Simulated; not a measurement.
# V_K-H in K2TiF6 (P-3m1), charge +1

Aim: the structure, spin and electronic states of V_K-H in K2TiF6 (P-3m1) with charge +1. The model is a cell of 54 host atoms with 1 K taken out and 1 H put in.

Method: plane-wave PAW DFT, PBEsol; relaxation and single points of a defect supercell at fixed charge in a uniform background.

### Step 1. The structure

The cell holds 54 atoms: 11 K, 6 Ti, 36 F and 1 H. Cell: a = 9.892 Å, b = 9.892 Å, c = 9.271 Å, α = 90.0°, β = 90.0°, γ = 120.0°. It derives from K2TiF6 (space group P-3m1). Nearest the centre at fractional (0.667, 0.667, 0.650): H54 at 1.78 Å, F41 at 2.81 Å, F44 at 2.81 Å, F37 at 2.81 Å, F49 at 2.88 Å, F47 at 2.88 Å, F51 at 2.88 Å, F50 at 2.88 Å. The cell carries charge +1.

The host's dielectric constants go in as inputs: (2.35, 2.35, 2.30) for the electrons alone, (9.46, 9.46, 10.69) with the ions, from a response run on this crystal (DFPT, PBEsol) at that run's own cell.

The cell's shortest repeat is 9.3 Å.

The total moment is held at 1 μB.

### Step 2. Geometry, PBEsol

Random displacements of about 0.05 Å break the site symmetry at the start, so that the relaxation can reach a distorted minimum if there is one. Forces are taken at one point at (¼, ¼, ¼). The cell holds 1 electron fewer than the neutral one, with a uniform background that keeps it neutral on the whole. The electron count is odd, so at least one spin is unpaired; this run locks the moment at 1 μB.

A first try with fixed occupations did not converge (80 cycles in all, 2.4 min). This run has a Fermi–Dirac width of 0.01 eV.

Contents of qp1_M1.relax_smeared/input.yaml:

```yaml
crystal:
  lattice:
    - [8.56710139, 4.94621829, 0.0]
    - [-8.56710139, 4.94621829, 0.0]
    - [0.0, 0.0, 9.27079575]
  atoms:
    - { symbol: K, position: [0.0, 0.66666667, 0.34990606] }
    - { symbol: K, position: [0.33333333, 0.33333333, 0.34990606] }
    - { symbol: K, position: [0.66666667, 0.0, 0.34990606] }
    - { symbol: K, position: [0.0, 0.33333333, 0.15009394] }
    - { symbol: K, position: [0.33333333, 0.0, 0.15009394] }
    - { symbol: K, position: [0.66666667, 0.66666667, 0.15009394] }
    - { symbol: Ti, position: [0.0, 0.0, 0.0] }
    - { symbol: Ti, position: [0.33333333, 0.66666667, 0.0] }
    - { symbol: Ti, position: [0.66666667, 0.33333333, 0.0] }
    - { symbol: F, position: [0.15707123, 0.0, 0.38727706] }
    - { symbol: F, position: [0.49040457, 0.66666667, 0.38727706] }
    - { symbol: F, position: [0.8237379, 0.33333333, 0.38727706] }
    - { symbol: F, position: [0.0, 0.15707123, 0.38727706] }
    - { symbol: F, position: [0.33333333, 0.8237379, 0.38727706] }
    - { symbol: F, position: [0.66666667, 0.49040457, 0.38727706] }
    - { symbol: F, position: [0.1762621, 0.50959543, 0.38727706] }
    - { symbol: F, position: [0.50959543, 0.1762621, 0.38727706] }
    - { symbol: F, position: [0.84292877, 0.84292877, 0.38727706] }
    - { symbol: F, position: [0.15707123, 0.15707123, 0.11272294] }
    - { symbol: F, position: [0.49040457, 0.8237379, 0.11272294] }
    - { symbol: F, position: [0.8237379, 0.49040457, 0.11272294] }
    - { symbol: F, position: [0.1762621, 0.66666667, 0.11272294] }
    - { symbol: F, position: [0.50959543, 0.33333333, 0.11272294] }
    - { symbol: F, position: [0.84292877, 0.0, 0.11272294] }
    - { symbol: F, position: [0.0, 0.84292877, 0.11272294] }
    - { symbol: F, position: [0.33333333, 0.50959543, 0.11272294] }
    - { symbol: F, position: [0.66666667, 0.1762621, 0.11272294] }
    - { symbol: K, position: [0.0, 0.66666667, 0.84990606] }
    - { symbol: K, position: [0.33333333, 0.33333333, 0.84990606] }
    - { symbol: K, position: [0.66666667, 0.0, 0.84990606] }
    - { symbol: K, position: [0.0, 0.33333333, 0.65009394] }
    - { symbol: K, position: [0.33333333, 0.0, 0.65009394] }
    - { symbol: Ti, position: [0.0, 0.0, 0.5] }
    - { symbol: Ti, position: [0.33333333, 0.66666667, 0.5] }
    - { symbol: Ti, position: [0.66666667, 0.33333333, 0.5] }
    - { symbol: F, position: [0.15707123, 0.0, 0.88727706] }
    - { symbol: F, position: [0.49040457, 0.66666667, 0.88727706] }
    - { symbol: F, position: [0.8237379, 0.33333333, 0.88727706] }
    - { symbol: F, position: [0.0, 0.15707123, 0.88727706] }
    - { symbol: F, position: [0.33333333, 0.8237379, 0.88727706] }
    - { symbol: F, position: [0.66666667, 0.49040457, 0.88727706] }
    - { symbol: F, position: [0.1762621, 0.50959543, 0.88727706] }
    - { symbol: F, position: [0.50959543, 0.1762621, 0.88727706] }
    - { symbol: F, position: [0.84292877, 0.84292877, 0.88727706] }
    - { symbol: F, position: [0.15707123, 0.15707123, 0.61272294] }
    - { symbol: F, position: [0.49040457, 0.8237379, 0.61272294] }
    - { symbol: F, position: [0.8237379, 0.49040457, 0.61272294] }
    - { symbol: F, position: [0.1762621, 0.66666667, 0.61272294] }
    - { symbol: F, position: [0.50959543, 0.33333333, 0.61272294] }
    - { symbol: F, position: [0.84292877, 0.0, 0.61272294] }
    - { symbol: F, position: [0.0, 0.84292877, 0.61272294] }
    - { symbol: F, position: [0.33333333, 0.50959543, 0.61272294] }
    - { symbol: F, position: [0.66666667, 0.1762621, 0.61272294] }
    - { symbol: H, position: [0.666667, 0.555108, 0.801016] }
  host:
    repeats: [1, 1, 2]
    atoms:
      - { symbol: K, position: [0.0, 0.66666667, 0.69981213] }
      - { symbol: K, position: [0.33333333, 0.33333333, 0.69981213] }
      # ... 25 more atoms of the perfect host
total_charge: 1
basis:
  ecutwfc: 420
  xc_grid: 2
hamiltonian:
  xc: pbesol
kpoints:
  mp_grid: { grid: [1, 1, 1], shift: [0.25, 0.25, 0.25] }
magnetization:
  spin_polarized: true
  initial_magnetization: 1
  spin_locking: { lock_magnetization: hard }
scf:
  occupations: { method: fermi_dirac, width: 0.01 }
  max_iter: 80
output:
  forces: true
  charged_corrections:
    epsilon: [2.35, 2.35, 2.3]
    static_epsilon: [9.46, 9.46, 10.69]
    defect_position: [0.666667, 0.666667, 0.650094]
relax:
  f_tol: 0.02
  max_steps: 80
  random_displacement: { amplitude: 0.05, seed: 3629 }
checkpoint:
  write: "../qp1_M1.relax_smeared.run"
  compress: false
  write_wavefunctions: true
  write_every: 100000
```

The run is started by

```bash
dft run input.yaml --threads 4 --pin off --max-ram 7536MiB --backend cpu --events-out ev --progress --plain --runs-dir out
```

Numbers of over 12 decimals in the logs are rounded to 6 here.

Output:

```text
[... repeated set-up lines and file paths are left out, and long positions are rounded to six places ...]
Engine: dft, aarch64-unknown-linux-gnu
Pseudopotentials: kind: paw
Pseudopotential: K, paw, valence charge 9, recommended cutoff 420 eV (normal), K.paw
Pseudopotential: Ti, paw, valence charge 12, recommended cutoff 420 eV (normal), Ti.paw
Pseudopotential: F, paw, valence charge 7, recommended cutoff 420 eV (normal), F.paw
Pseudopotential: H, paw, valence charge 1, recommended cutoff 420 eV (normal), H.paw
Functional definition: PBEsol
  exchange = pbesol_x
  correlation = pbesol_c
Crystal: 54 atoms, lattice volume = 785.695 Å³
Basis set: ecut = 420 eV, 15427 PW (Γ), exchange–correlation on 144×144×128 points (8 copies of the dense FFT grid, shifted against one another)
Bands: 266, of which v1, the nominal top of the filled ones, is band 212 counted from 1 (211 counted from 0)
Symmetry: 1 space group operations
k-points: 1
Non-local potential: K, projectors of the file, l = 0: 3, l = 1: 2, l = 2: 2
Non-local potential: Ti, projectors of the file, l = 0: 3, l = 1: 2, l = 2: 3, l = 3: 1
Non-local potential: F, projectors of the file, l = 0: 2, l = 1: 2, l = 2: 1
Non-local potential: H, projectors of the file, l = 0: 2, l = 1: 1
PAW form: soft (Blöchl's): semilocal exchange-correlation on the pseudo side does not see the compensation charge
PAW frozen core: K, regenerated for the run's functional, and the local potential with it (the file was generated under x = pbe(κ = 0.804, μ = 0.219515), c = pbe(β = 0.066725))
PAW frozen core: Ti, regenerated for the run's functional, and the local potential with it (the file was generated under x = pbe(κ = 0.804, μ = 0.219515), c = pbe(β = 0.066725))
PAW frozen core: F, regenerated for the run's functional, and the local potential with it (the file was generated under x = pbe(κ = 0.804, μ = 0.219515), c = pbe(β = 0.066725))
PAW one-centre angular grid: K, 110 points (default); XC on 64 Gauss nodes
PAW one-centre angular grid: Ti, 590 points (default); XC on 64 Gauss nodes
PAW one-centre angular grid: F, 110 points (default); XC on 64 Gauss nodes
PAW one-centre angular grid: H, 110 points (default); XC on 64 Gauss nodes
Initial density: superposition of atomic densities (chi_scale 0.1, normalization cell, long waves kept (reshape's long-wave potential 0.44 eV rms))
Starting moments: Σ|m| = 1 μB on 54 of 54 sites
Initial wavefunctions: pseudopotential atomic-orbital guess
Functional: x = pbesol(κ = 0.804, μ = 0.123457), c = pbesol(β = 0.046)
SCF iter   1: F=—  HF=-60454.506382 eV  |F-HF|=—  |Δ(HF+E_count)|=         —  Δρ=6.50e-2 (↑6.30e-2 ↓6.50e-2)  dr2=1.36e2  dr2_m=1.67e-1  M=1.000 μB ∫|m|=1.027 μB  β_m=0.30  ethr=3.10e-3  ⟨swp⟩=5.0  Hψ=2068  notcnv=0  defer=48
preconditioner: auto → Kerker (q_TF=auto, 2.461 Å⁻¹)  [metal: Δε(μ)=0.010 eV  Ē_g=13.543 eV  σ=0.010 eV  W_gap=0.25  n_scr=198 (ndim 8)  ℏωp=24.9 eV  f_vac=0.021  D(μ)=51.16/eV (n_scr^D=550)]
spin=Collinear: Kerker preconditioning applied to the charge; magnetization (m = ρ↑ − ρ↓) channel mixes plain (no charge-response kernel on spin).
SCF iter   2: F=—  HF=-60425.579994 eV  |F-HF|=—  |Δ(HF+E_count)|=    2.89e1  Δρ=3.23e-2 (↑3.07e-2 ↓3.23e-2)  dr2=5.10e1  dr2_m=1.18e-1  M=1.000 μB ∫|m|=1.038 μB  β_m=0.45  ethr=3.10e-3  ⟨swp⟩=3.0  Hψ=1462  notcnv=0  defer=90
SCF iter   3: F=—  HF=-60422.360044 eV  |F-HF|=—  |Δ(HF+E_count)|=    3.22e0  Δρ=1.29e-2 (↑1.29e-2 ↓1.28e-2)  dr2=1.38e1  dr2_m=3.03e-2  M=1.000 μB ∫|m|=1.081 μB  β_m=0.73  ethr=3.10e-3  ⟨swp⟩=3.0  Hψ=944  notcnv=0  defer=90
SCF iter   4: F=—  HF=-60425.161305 eV  |F-HF|=—  |Δ(HF+E_count)|=    2.80e0  Δρ=5.68e-3 (↑5.68e-3 ↓5.68e-3)  dr2=4.84e0  dr2_m=6.34e-4  M=1.000 μB ∫|m|=1.123 μB  β_m=0.86  ethr=3.10e-3  ⟨swp⟩=2.0  Hψ=1006  notcnv=0  defer=90
SCF iter   5: F=—  HF=-60423.654443 eV  |F-HF|=—  |Δ(HF+E_count)|=    1.51e0  Δρ=4.41e-3 (↑4.21e-3 ↓4.41e-3)  dr2=1.59e0  dr2_m=5.92e-3  M=1.000 μB ∫|m|=1.138 μB  β_m=0.93  ethr=1.15e-3  ⟨swp⟩=2.0  Hψ=978  notcnv=0  defer=96
SCF iter   6: F=—  HF=-60423.697775 eV  |F-HF|=—  |Δ(HF+E_count)|=   4.33e-2  Δρ=3.02e-3 (↑2.95e-3 ↓3.02e-3)  dr2=7.67e-1  dr2_m=3.10e-3  M=1.000 μB ∫|m|=1.140 μB  β_m=0.97  ethr=3.75e-4  ⟨swp⟩=3.0  Hψ=1032  notcnv=0  defer=96
SCF iter   7: F=—  HF=-60423.608895 eV  |F-HF|=—  |Δ(HF+E_count)|=         —  Δρ=2.09e-3 (↑1.94e-3 ↓2.09e-3)  dr2=3.03e-1  dr2_m=9.38e-4  M=1.000 μB ∫|m|=1.136 μB  β_m=0.97  ethr=1.81e-4  ⟨swp⟩=4.0  Hψ=1004  notcnv=0  defer=92
SCF iter   8: F=—  HF=-60423.588465 eV  |F-HF|=—  |Δ(HF+E_count)|=   2.04e-2  Δρ=1.21e-3 (↑9.89e-4 ↓1.21e-3)  dr2=1.20e-1  dr2_m=1.33e-3  M=1.000 μB ∫|m|=1.134 μB  β_m=0.98  ethr=7.17e-5  ⟨swp⟩=12.0  Hψ=2161  notcnv=0  defer=92
SCF iter   9: F=—  HF=-60423.591170 eV  |F-HF|=—  |Δ(HF+E_count)|=   2.71e-3  Δρ=9.79e-4 (↑8.04e-4 ↓9.79e-4)  dr2=3.61e-2  dr2_m=8.71e-4  M=1.000 μB ∫|m|=1.133 μB  β_m=0.97  ethr=2.85e-5  ⟨swp⟩=5.0  Hψ=908  notcnv=0  defer=94
SCF iter  10: F=—  HF=-60423.589868 eV  |F-HF|=—  |Δ(HF+E_count)|=   1.30e-3  Δρ=6.11e-4 (↑4.84e-4 ↓6.11e-4)  dr2=1.18e-2  dr2_m=1.81e-4  M=1.000 μB ∫|m|=1.133 μB  β_m=0.98  ethr=8.53e-6  ⟨swp⟩=6.0  Hψ=999  notcnv=0  defer=95
SCF iter  11: F=—  HF=-60423.590546 eV  |F-HF|=—  |Δ(HF+E_count)|=   6.77e-4  Δρ=4.49e-4 (↑2.53e-4 ↓4.49e-4)  dr2=3.24e-3  dr2_m=3.93e-4  M=1.000 μB ∫|m|=1.133 μB  β_m=0.99  ethr=2.79e-6  ⟨swp⟩=2.0  Hψ=959  notcnv=0  defer=92
SCF iter  12: F=—  HF=-60423.591048 eV  |F-HF|=—  |Δ(HF+E_count)|=   5.02e-4  Δρ=3.39e-4 (↑1.92e-4 ↓3.39e-4)  dr2=1.83e-3  dr2_m=2.36e-4  M=1.000 μB ∫|m|=1.133 μB  β_m=1.00  ethr=7.66e-7  ⟨swp⟩=2.0  Hψ=902  notcnv=0  defer=92
SCF iter  13: F=—  HF=-60423.590845 eV  |F-HF|=—  |Δ(HF+E_count)|=   2.03e-4  Δρ=1.59e-4 (↑1.45e-4 ↓1.59e-4)  dr2=9.75e-4  dr2_m=7.76e-6  M=1.000 μB ∫|m|=1.133 μB  β_m=0.97  ethr=4.34e-7  ⟨swp⟩=2.0  Hψ=902  notcnv=0  defer=92
SCF iter  14: F=—  HF=-60423.590811 eV  |F-HF|=—  |Δ(HF+E_count)|=   3.37e-5  Δρ=1.43e-4 (↑6.48e-5 ↓1.43e-4)  dr2=3.14e-4  dr2_m=4.46e-5  M=1.000 μB ∫|m|=1.133 μB  β_m=0.99  ethr=2.31e-7  ⟨swp⟩=2.0  Hψ=902  notcnv=0  defer=92
SCF iter  15: F=—  HF=-60423.590847 eV  |F-HF|=—  |Δ(HF+E_count)|=   3.65e-5  Δρ=7.72e-5 (↑5.13e-5 ↓7.72e-5)  dr2=1.65e-4  dr2_m=1.09e-5  M=1.000 μB ∫|m|=1.133 μB  β_m=0.99  ethr=7.42e-8  ⟨swp⟩=2.0  Hψ=896  notcnv=0  defer=92
SCF iter  16: F=—  HF=-60423.590823 eV  |F-HF|=—  |Δ(HF+E_count)|=   2.41e-5  Δρ=3.53e-5 (↑2.53e-5 ↓3.53e-5)  dr2=5.86e-5  dr2_m=1.35e-6  M=1.000 μB ∫|m|=1.133 μB  β_m=1.00  ethr=3.91e-8  ⟨swp⟩=2.0  Hψ=828  notcnv=0  defer=92
[...]
SCF iter   3: F=—  HF=-60425.576454 eV  |F-HF|=—  |Δ(HF+E_count)|=   2.92e-6  Δρ=3.88e-5 (↑3.47e-5 ↓3.88e-5)  dr2=3.20e-5  dr2_m=1.28e-6  M=1.000 μB ∫|m|=1.145 μB  β_m=0.53  ethr=3.37e-8  ⟨swp⟩=2.0  Hψ=859  notcnv=0  defer=72
SCF iter   4: F=—  HF=-60425.576449 eV  |F-HF|=—  |Δ(HF+E_count)|=   5.12e-6  Δρ=2.25e-5 (↑1.27e-5 ↓2.25e-5)  dr2=6.81e-6  dr2_m=7.92e-7  M=1.000 μB ∫|m|=1.145 μB  β_m=0.66  ethr=7.57e-9  ⟨swp⟩=2.0  Hψ=766  notcnv=0  defer=72
SCF iter   5: F=—  HF=-60425.576450 eV  |F-HF|=—  |Δ(HF+E_count)|=   1.48e-6  Δρ=1.09e-5 (↑4.27e-6 ↓1.09e-5)  dr2=1.13e-6  dr2_m=2.09e-7  M=1.000 μB ∫|m|=1.145 μB  β_m=0.75  ethr=1.61e-9  ⟨swp⟩=2.5  Hψ=942  notcnv=0  defer=72
SCF iter   6: F=—  HF=-60425.576450 eV  |F-HF|=—  |Δ(HF+E_count)|=   3.35e-7  Δρ=3.98e-6 (↑3.98e-6 ↓3.74e-6)  dr2=1.96e-7  dr2_m=3.09e-8  M=1.000 μB ∫|m|=1.145 μB  β_m=0.79  ethr=2.66e-10  ⟨swp⟩=2.0  Hψ=879  notcnv=0  defer=72
SCF iter   7: F=—  HF=-60425.576450 eV  |F-HF|=—  |Δ(HF+E_count)|=   5.59e-9  Δρ=1.77e-6 (↑8.11e-7 ↓1.77e-6)  dr2=5.14e-8  dr2_m=4.80e-9  M=1.000 μB ∫|m|=1.145 μB  β_m=0.83  ethr=4.62e-11  ⟨swp⟩=2.5  Hψ=880  notcnv=0  defer=72
SCF iter   8: F=—  HF=-60425.576450 eV  |F-HF|=—  |Δ(HF+E_count)|=   1.11e-8  Δρ=1.37e-6 (↑6.37e-7 ↓1.37e-6)  dr2=2.06e-8  dr2_m=1.87e-9  M=1.000 μB ∫|m|=1.145 μB  β_m=0.74  ethr=1.22e-11  ⟨swp⟩=2.0  Hψ=809  notcnv=0  defer=72
iter 9 did not close the SCF: its close was put off for a magnetic moment that had not settled (scf_convergence_deferred on its scf_iter line)
SCF iter   9: F=-60425.576450 eV  HF=-60425.576451 eV  |F-HF|=2.59e-8  |Δ(HF+E_count)|=   6.02e-9  Δρ=1.91e-6 (↑4.04e-7 ↓1.91e-6)  dr2=3.19e-8  dr2_m=5.93e-9  M=1.000 μB ∫|m|=1.145 μB  β_m=0.85  ethr=4.87e-12  ⟨swp⟩=2.0  Hψ=1503  notcnv=0
iter 10 did not close the SCF: its close was put off for a magnetic moment that had not settled (scf_convergence_deferred on its scf_iter line)
SCF iter  10: F=-60425.576450 eV  HF=-60425.576450 eV  |F-HF|=6.47e-9  |Δ(HF+E_count)|=   1.34e-9  Δρ=7.09e-7 (↑1.76e-7 ↓7.09e-7)  dr2=7.29e-9  dr2_m=7.94e-10  M=1.000 μB ∫|m|=1.145 μB  β_m=0.84  ethr=4.87e-12  ⟨swp⟩=1.0  Hψ=1073  notcnv=0
iter 11 did not close the SCF: its close was put off for a magnetic moment that had not settled (scf_convergence_deferred on its scf_iter line)
SCF iter  11: F=-60425.576450 eV  HF=-60425.576450 eV  |F-HF|=2.47e-9  |Δ(HF+E_count)|=  2.26e-10  Δρ=5.53e-7 (↑7.39e-8 ↓5.53e-7)  dr2=2.87e-9  dr2_m=5.42e-10  M=1.000 μB ∫|m|=1.145 μB  β_m=0.82  ethr=1.72e-12  ⟨swp⟩=1.0  Hψ=1072  notcnv=0
SCF iter  12: F=-60425.576450 eV  HF=-60425.576450 eV  |F-HF|=6.26e-10  |Δ(HF+E_count)|=  8.73e-11  Δρ=2.80e-7 (↑4.04e-8 ↓2.80e-7)  dr2=7.30e-10  dr2_m=1.35e-10  M=1.000 μB ∫|m|=1.145 μB  ethr=1.00e-12  ⟨swp⟩=2.0  Hψ=1077  notcnv=0
SCF 15 converged in 12 iterations: F = -60425.576450 eV  dr2 = 7.30e-10
relax step  15: F+E_penalty+E_count = -60425.57645050 eV  Δ(F+E_penalty+E_count) = -2.798e-4 eV  max|allowed force component| = 1.597e-2 eV/Å  Δτ_max = 0.0068 Å  (12 SCF iters, accepted)
NSCF: frozen V_eff on 1 k-points
the band table was solved once a step of the walk had ended and its energy, with any forces and stress, was formed, with the checks that follow a solve (2054 applications of the Hamiltonian). They found nothing against the state; [...]
SCF converged after 12 iterations
Stability checked in part: among states of this total moment the steps that led to this state did not find it unstable. No probe was made; neither looks for a lower state of another moment (fixed_total_moment; see scf.lower_state_search)
Magnetization: 1.0000 μB (212.0000 up, 211.0000 down)
Absolute magnetization: 1.1450 μB (∫|ρ↑−ρ↓|, with the PAW one-centre terms)
Spin contamination: 0.0008 ħ² per cell (⟨S²⟩ above its minimum at these occupations)
Per-site moments (μB) at R_I (Å): [(-0.000251286, 1.130936), (-0.000273344, 1.128486), (-0.000242811, 1.143267), [... 51 left out ...]
Free energy (F): -60425.576450 eV
Harris-Foulkes:  -60425.576450 eV  (|F-HF|=6.26e-10)
Internal energy: -60425.569060 eV  (E = F + TS)
E sigma→0 (E₀):  -60425.572755 eV
Entropy (-TS):   -0.007391 eV (-0.137 meV/atom)
Fermi energy:    1.220126 (↑ 3.616848, ↓ 1.220117) eV
--- Per-component energies (eV) ---
  E_band       = -4126.129433
  E_kinetic    = 11838.389977
  E_local      = -37388.340912  (includes V_loc(G=0)·N_el)
  E_nonlocal   = 2817.317822
  E_hartree    = 14234.684201
  E_xc         = -4885.903067
  E_vxc        = -6188.175417  (∫ρ·V_xc dr)
  E_paw        = -21459.405224  (= ΣΔE_a)
  E_vpaw       = -3674.761310  (= ΣTr[D̂ρ^β])
  E_aug_tail   = 0.072083  (compensation charges beyond the density's cutoff)
  E_ewald      = -25585.934917
  E_core_change = 3.550978  (= ΣΔE_core)
  E_smearing   = -0.007391  (= −TS)
  E_closure    = 0.000000  (closes the sum)
  E_deformation_potential = 12.744682  (in the stress; not in F)
  Σ components = -60425.576450   (vs F -60425.576450, Δ=0.00e0)
--- Forces (eV/Å), atoms counted from 1 ---
  atom   1  K     -0.00026914     0.00118355    -0.00133266
  atom   2  K     -0.00188171    -0.00096580    -0.00008543
  [... 34 atoms left out ...]
  atom  37  F     -0.00004800    -0.00095237     0.00055545
  [... 3 atoms left out ...]
  atom  41  F      0.00530265     0.00032561    -0.00624200
  [... 2 atoms left out ...]
  atom  44  F     -0.00255335    -0.00179699     0.00161801
  [... 1 atom left out ...]
  atom  46  F     -0.00002122     0.00053358     0.00003560
  atom  47  F     -0.00267087     0.00203020     0.00662157
  [... 1 atom left out ...]
  atom  49  F      0.00307014     0.00013582    -0.00270989
  atom  50  F     -0.00108398     0.00074547    -0.00065211
  atom  51  F     -0.00483308     0.00252543    -0.00180335
  atom  52  F      0.00065421    -0.00115061    -0.00044296
  [... 1 atom left out ...]
  atom  54  H     -0.00168699    -0.00247397     0.00756111
  max |Σ_I F_I| component: 1.37e-5 eV/Å
--- Charged-cell corrections in eV (Makov–Payne, q = +1.000 e, ε = [9.460, 9.460, 10.690]) ---
  F (periodic)     = -60425.576450  (uncorrected; the corrections below are reported, never added to it)
  E_corr1          = +0.226330  (monopole, q²α_M/2ε̄L, of the cell on which ε is isotropic)
  F Makov-Payne    = -60425.350120  (F + E_corr1; no measured alignment; for a localised charge, not one spread in a band: unchecked)
  no potential alignment in this run, which stands beside a crystal: run the host's input off dft write-host-input, and read the two finished runs by dft place-levels (neither reads a slab, a wire or a sheet, whose cell leaves a vacuum)
--- Band table (eV) ---
  k-point 0 ↑: bands = ["-53.8343", "-53.7851", "-53.6329", "-53.6168", [... 258 left out ...] "12.7815", "12.8387", "12.8723", "12.9328"]
  k-point 0 ↓: bands = ["-53.8345", "-53.7855", "-53.6459", "-53.6290", [... 258 left out ...] "12.7854", "12.8421", "12.8773", "12.9366"]
--- Relaxed structure (15 steps of the walk, 15 accepted, 0 SCFs on fresh bases) ---
  F+E_penalty+E_count = -60425.57645050 eV   max|allowed force component| = 1.597e-2 eV/Å
  atoms:
    - { symbol: K, position: [-0.003225, 0.670377, 0.351588] }
    - { symbol: K, position: [0.327158, 0.337374, 0.355448] }
    [... 34 atoms left out ...]
    - { symbol: F, position: [0.489332, 0.666056, 0.903026] }
    [... 3 atoms left out ...]
    - { symbol: F, position: [0.671293, 0.477466, 0.848920] }
    [... 2 atoms left out ...]
    - { symbol: F, position: [0.848879, 0.848265, 0.902029] }
    [... 1 atom left out ...]
    - { symbol: F, position: [0.477293, 0.826228, 0.614674] }
    - { symbol: F, position: [0.789045, 0.483253, 0.635014] }
    [... 1 atom left out ...]
    - { symbol: F, position: [0.488158, 0.309792, 0.598526] }
    - { symbol: F, position: [0.842393, 0.006658, 0.610865] }
    - { symbol: F, position: [0.008636, 0.848627, 0.618657] }
    - { symbol: F, position: [0.316571, 0.503577, 0.614759] }
    [... 1 atom left out ...]
    - { symbol: H, position: [0.722690, 0.477616, 0.740110] }
```

The job ended after 13 min (4 threads of Arm Neoverse V1, shared host; peak memory 2.5 GiB; 50 min of CPU time).

(Continued in part 2 of 2.)

[Logs are printed without paths, hosts, clocks, repeated set-up lines and the standing remarks that a program may print on its own settings, such as how far it seeks lower states.]

[Hosts, paths, dates, database ids (printed as entryN), source tags and the programs' standing remarks are cut or masked in the printed files.]

[A defect's name tells the site on which it was built; relaxed atoms can leave that site.]

[For some hosts the program warned that the k-mesh of the response run may be too coarse for force constants and the static dielectric constant; such warnings are not shown here.]
